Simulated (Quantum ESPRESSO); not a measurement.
# Grüneisen parameters and expansion of KI (Fm-3m), part 3 of 8

Wanted: mode Grüneisen parameters of KI and a free-energy fit over volumes.

What experiment has found for this phase:
- volume expansion coefficient 113.7 1e-6/K near room temperature (given in “Descriptors for thermal expansion in solids”, 2017, arXiv:1701.03966)

Quantum ESPRESSO 7.5; DFT LDA, scalar-relativistic, plane waves, PseudoDojo norm-conserving pseudopotentials.

So far. Step 2 (A first coarse run): The start is under -1.3 GPa at this level and looks like an insulator or semiconductor on this mesh. Step 3 (Relaxation): After the last step pw.x solved the final cell once more on a basis chosen for it, which moves the energy without moving the atoms.

## Step 4: Self-consistent run

A tight ground state at this cell gives the energy and pressure of this member.

scf.in

```
&control
   calculation = 'scf'
   prefix = 'x'
   outdir = './tmp'
   pseudo_dir = './pseudo'
   tprnfor = .true.
   tstress = .true.
/
&system
   ibrav = 0
   nat = 2
   ntyp = 2
   ecutwfc = 72.0
   occupations = 'fixed'
   nbnd = 10
/
&electrons
   conv_thr = 1.0d-12
   mixing_beta = 0.7
   electron_maxstep = 100
/
ATOMIC_SPECIES
 K      39.0983  K.upf
 I     126.9045  I.upf
CELL_PARAMETERS angstrom
     0.000000000    3.408564630    3.408564630
     3.408564630    0.000000000    3.408564630
     3.408564630    3.408564630    0.000000000
ATOMIC_POSITIONS crystal
 K      0.000000000   0.000000000   0.000000000
 I      0.500000000   0.500000000   0.500000000
K_POINTS automatic
 6 6 6 0 0 0
```

Started as:

```
> OMP_NUM_THREADS=1 mpirun -n 8 pw.x -nk 8 -in scf.in > scf.out
```

Output:

```text
[banner, memory and clock lines left out]
Program PWSCF v.7.5

     Message from routine setup:
     using ibrav=0 with symmetry is DISCOURAGED, use correct ibrav instead

     G-vector sticks info

     bravais-lattice index     =            0
     lattice parameter (alat)  =       9.1093  a.u.
     unit-cell volume          =     534.4920 (a.u.)^3
     number of atoms/cell      =            2
     number of atomic types    =            2
     number of electrons       =        16.00
     number of Kohn-Sham states=           10
     kinetic-energy cutoff     =      72.0000  Ry
     charge density cutoff     =     288.0000  Ry
     scf convergence threshold =      1.0E-12
     mixing beta               =       0.7000
     number of iterations used =            8  plain     mixing
     Exchange-correlation= SLA  PW   NOGX NOGC
                           (   1   4   0   0   0   0   0)

     celldm(1)=   9.109308  celldm(2)=   0.000000  celldm(3)=   0.000000
     celldm(4)=   0.000000  celldm(5)=   0.000000  celldm(6)=   0.000000

     crystal axes: (cart. coord. in units of alat)
               a(1) = (   0.000000   0.707107   0.707107 )
               a(2) = (   0.707107   0.000000   0.707107 )
               a(3) = (   0.707107   0.707107   0.000000 )

     reciprocal axes: (cart. coord. in units 2 pi/alat)
               b(1) = ( -0.707107  0.707107  0.707107 )
               b(2) = (  0.707107 -0.707107  0.707107 )
               b(3) = (  0.707107  0.707107 -0.707107 )

     PseudoPot. # 1 for K  read from file:
     ./pseudo/K.upf
     Pseudo is Norm-conserving + core correction, Zval =  9.0
     Using radial grid of 2170 points,  6 beta functions with:
                l(1) =   0
                l(2) =   0
                l(3) =   1
                l(4) =   1
                l(5) =   2
                l(6) =   2

     PseudoPot. # 2 for I  read from file:
     ./pseudo/I.upf
     Pseudo is Norm-conserving + core correction, Zval =  7.0
     Using radial grid of 1182 points,  6 beta functions with:
                l(1) =   0
                l(2) =   0
                l(3) =   1
                l(4) =   1
                l(5) =   2
                l(6) =   2

     atomic species   valence    mass     pseudopotential
     K                 9.00    39.09830     K ( 1.00)
     I                 7.00   126.90450     I ( 1.00)

     48 Sym. Ops., with inversion, found

   Cartesian axes

     site n.     atom                  positions (alat units)
         1        K      tau(   1) = (   0.0000000   0.0000000   0.0000000  )
         2        I      tau(   2) = (   0.7071068   0.7071068   0.7071068  )

     number of k points=    16
                       cart. coord. in units 2pi/alat
        k(    1) = (   0.0000000   0.0000000   0.0000000), wk =   0.0092593
        k(    2) = (   0.1178511   0.1178511  -0.1178511), wk =   0.0740741
        k(    3) = (   0.2357023   0.2357023  -0.2357023), wk =   0.0740741
        k(    4) = (  -0.3535534  -0.3535534   0.3535534), wk =   0.0370370
        k(    5) = (   0.2357023   0.0000000  -0.0000000), wk =   0.0555556
        k(    6) = (   0.3535534   0.1178511  -0.1178511), wk =   0.2222222
        k(    7) = (  -0.2357023  -0.4714045   0.4714045), wk =   0.2222222
        k(    8) = (  -0.1178511  -0.3535534   0.3535534), wk =   0.2222222
        k(    9) = (   0.0000000  -0.2357023   0.2357023), wk =   0.1111111
        k(   10) = (   0.4714045   0.0000000  -0.0000000), wk =   0.0555556
        k(   11) = (  -0.1178511  -0.5892557   0.5892557), wk =   0.2222222
        k(   12) = (  -0.0000000  -0.4714045   0.4714045), wk =   0.1111111
        k(   13) = (  -0.7071068   0.0000000   0.0000000), wk =   0.0277778
        k(   14) = (  -0.2357023  -0.4714045   0.7071068), wk =   0.2222222
        k(   15) = (  -0.1178511  -0.3535534   0.5892557), wk =   0.2222222
        k(   16) = (  -0.7071068   0.2357023   0.0000000), wk =   0.1111111

     Dense  grid:    44039 G-vectors     FFT dimensions: (  50,  50,  50)

     Initial potential from superposition of free atoms

     starting charge      15.9839, renormalised to      16.0000
     Starting wfcs are    9 randomized atomic wfcs +    1 random wfcs

     per-process dynamical memory:    31.1 Mb

     Self-consistent Calculation

     iteration #  1     ecut=    72.00 Ry     beta= 0.70
     Davidson diagonalization with overlap
     ethr =  1.00E-02,  avg # of iterations =  6.1

     Threshold (ethr) on eigenvalues was too large:
     Diagonalizing with lowered threshold

     Davidson diagonalization with overlap
     ethr =  1.38E-04,  avg # of iterations =  6.3

     total energy              =     -86.08548379 Ry
     estimated scf accuracy    <       0.01875327 Ry

     iteration #  2     ecut=    72.00 Ry     beta= 0.70
     Davidson diagonalization with overlap
     ethr =  1.17E-04,  avg # of iterations =  2.4

     total energy              =     -86.09004132 Ry
     estimated scf accuracy    <       0.00225771 Ry

     iteration #  3     ecut=    72.00 Ry     beta= 0.70
     Davidson diagonalization with overlap
     ethr =  1.41E-05,  avg # of iterations =  5.3

     total energy              =     -86.09051505 Ry
     estimated scf accuracy    <       0.00007140 Ry

     iteration #  4     ecut=    72.00 Ry     beta= 0.70
     Davidson diagonalization with overlap
     ethr =  4.46E-07,  avg # of iterations =  4.5

     total energy              =     -86.09054135 Ry
     estimated scf accuracy    <       0.00000190 Ry

     iteration #  5     ecut=    72.00 Ry     beta= 0.70
     Davidson diagonalization with overlap
     ethr =  1.19E-08,  avg # of iterations =  3.7

     total energy              =     -86.09054228 Ry
     estimated scf accuracy    <       0.00000059 Ry

     iteration #  6     ecut=    72.00 Ry     beta= 0.70
     Davidson diagonalization with overlap
     ethr =  3.71E-09,  avg # of iterations =  2.0

     total energy              =     -86.09054238 Ry
     estimated scf accuracy    <          8.0E-09 Ry

     iteration #  7     ecut=    72.00 Ry     beta= 0.70
     Davidson diagonalization with overlap
     ethr =  4.98E-11,  avg # of iterations =  4.4

     total energy              =     -86.09054238 Ry
     estimated scf accuracy    <          6.2E-10 Ry

     iteration #  8     ecut=    72.00 Ry     beta= 0.70
     Davidson diagonalization with overlap
     ethr =  3.86E-12,  avg # of iterations =  3.2

     total energy              =     -86.09054238 Ry
     estimated scf accuracy    <          6.6E-11 Ry

     iteration #  9     ecut=    72.00 Ry     beta= 0.70
     Davidson diagonalization with overlap
     ethr =  4.14E-13,  avg # of iterations =  3.7

     total energy              =     -86.09054238 Ry
     estimated scf accuracy    <          2.3E-12 Ry

     iteration # 10     ecut=    72.00 Ry     beta= 0.70
     Davidson diagonalization with overlap
     ethr =  1.00E-13,  avg # of iterations =  1.9

     End of self-consistent calculation

          k = 0.0000 0.0000 0.0000 (  5577 PWs)   bands (ev):

   -26.1182  -9.8176  -9.8176  -9.8176  -8.8888   1.9111   1.9111   1.9111
     5.7775   8.1465

          k = 0.1179 0.1179-0.1179 (  5510 PWs)   bands (ev):

   -26.1171  -9.9194  -9.8185  -9.8185  -8.7431   1.3713   1.7856   1.7856
     6.4821   8.0991

          k = 0.2357 0.2357-0.2357 (  5534 PWs)   bands (ev):

   -26.1150 -10.0708  -9.8203  -9.8203  -8.4998   0.5808   1.5584   1.5584
     7.1345   8.9759

          k =-0.3536-0.3536 0.3536 (  5480 PWs)   bands (ev):

   -26.1139 -10.1321  -9.8211  -9.8211  -8.3904   0.2574   1.4544   1.4544
     7.2730   9.6518

          k = 0.2357 0.0000-0.0000 (  5521 PWs)   bands (ev):

   -26.1168  -9.9153  -9.8255  -9.8255  -8.7299   1.2666   1.7731   1.7731
     6.6359   7.5026

          k = 0.3536 0.1179-0.1179 (  5515 PWs)   bands (ev):

   -26.1150 -10.0047  -9.8303  -9.8285  -8.5820   0.7788   1.5333   1.6039
     7.2144   7.7610

          k =-0.2357-0.4714 0.4714 (  5518 PWs)   bands (ev):

   -26.1136 -10.0749  -9.8363  -9.8283  -8.4575   0.4515   1.3092   1.4577
     7.5049   8.8776

          k =-0.1179-0.3536 0.3536 (  5515 PWs)   bands (ev):

   -26.1140 -10.0698  -9.8424  -9.8213  -8.4669   0.5085   1.3430   1.4664
     7.6627   8.8119

          k = 0.0000-0.2357 0.2357 (  5508 PWs)   bands (ev):

   -26.1157  -9.9980  -9.8343  -9.8165  -8.6038   0.9175   1.5990   1.6248
     7.2577   7.9245

          k = 0.4714 0.0000-0.0000 (  5490 PWs)   bands (ev):

   -26.1140  -9.9473  -9.8414  -9.8414  -8.6395   0.7330   1.5559   1.5559
     6.7059   7.6309

          k =-0.1179-0.5893 0.5893 (  5508 PWs)   bands (ev):

   -26.1129  -9.9470  -9.8630  -9.8424  -8.6076   0.7237   1.2616   1.4651
     6.8824   8.1896

          k =-0.0000-0.4714 0.4714 (  5516 PWs)   bands (ev):

   -26.1129 -10.0011  -9.8743  -9.8324  -8.5175   0.7575   0.9835   1.4211
     7.6778   9.0447

          k =-0.7071 0.0000 0.0000 (  5514 PWs)   bands (ev):

   -26.1126  -9.8976  -9.8495  -9.8495  -8.6947   0.7026   1.4692   1.4692
     6.4104   7.6529

          k =-0.2357-0.4714 0.7071 (  5505 PWs)   bands (ev):

   -26.1136 -10.0071  -9.8523  -9.8337  -8.5389   0.6691   1.3275   1.4199
     7.5102   8.2535

          k =-0.1179-0.3536 0.5893 (  5512 PWs)   bands (ev):

   -26.1129 -10.0033  -9.8604  -9.8441  -8.5175   0.7039   1.1146   1.3394
     8.0255   8.3471

          k =-0.7071 0.2357 0.0000 (  5508 PWs)   bands (ev):

   -26.1126  -9.9149  -9.8854  -9.8614  -8.5952   0.8477   1.2175   1.2186
     7.2699   8.3431

     highest occupied, lowest unoccupied level (ev):     1.9111    5.7775

!    total energy              =     -86.09054238 Ry
     estimated scf accuracy    <          1.6E-13 Ry

     The total energy is the sum of the following terms:
     one-electron contribution =     -26.72863289 Ry
     hartree contribution      =      18.01648629 Ry
     xc contribution           =     -20.45326479 Ry
     ewald contribution        =     -56.92513099 Ry

     convergence has been achieved in  10 iterations

     Forces acting on atoms (cartesian axes, Ry/au):

     atom    1 type  1   force =     0.00000000    0.00000000    0.00000000
     atom    2 type  2   force =     0.00000000    0.00000000    0.00000000

     Total force =     0.000000     Total SCF correction =     0.000000

     Computing stress (Cartesian axis) and pressure

          total   stress  (Ry/bohr**3)                   (kbar)     P=       -0.04
  -0.00000024  -0.00000000  -0.00000000           -0.04       -0.00       -0.00
  -0.00000000  -0.00000024  -0.00000000           -0.00       -0.04       -0.00
  -0.00000000  -0.00000000  -0.00000024           -0.00       -0.00       -0.04

     XML data file, charge density, pseudopotentials, collected wavefunctions
```

Elapsed: 4 s, on 8 MPI ranks of Arm Neoverse V1, shared host.

On a basis chosen for the relaxed cell the pressure is -0.004 GPa, small enough for phonons.

(Continued in part 4 of 8.)

[Logs are printed without paths, hosts, clocks, repeated set-up lines and the standing remarks that a program may print on its own settings, such as how far it seeks lower states.]

[Hosts, paths, dates, database ids (printed as entryN), source tags and the programs' standing remarks are cut or masked in the printed files.]

[A step with changed settings may run another functional than the one named; its input shows which.]

[Pressures of single members of a volume series are the stress at the run's cutoff; with an incomplete basis they can lie off −dE/dV of the same runs, and they are not shown converged.]
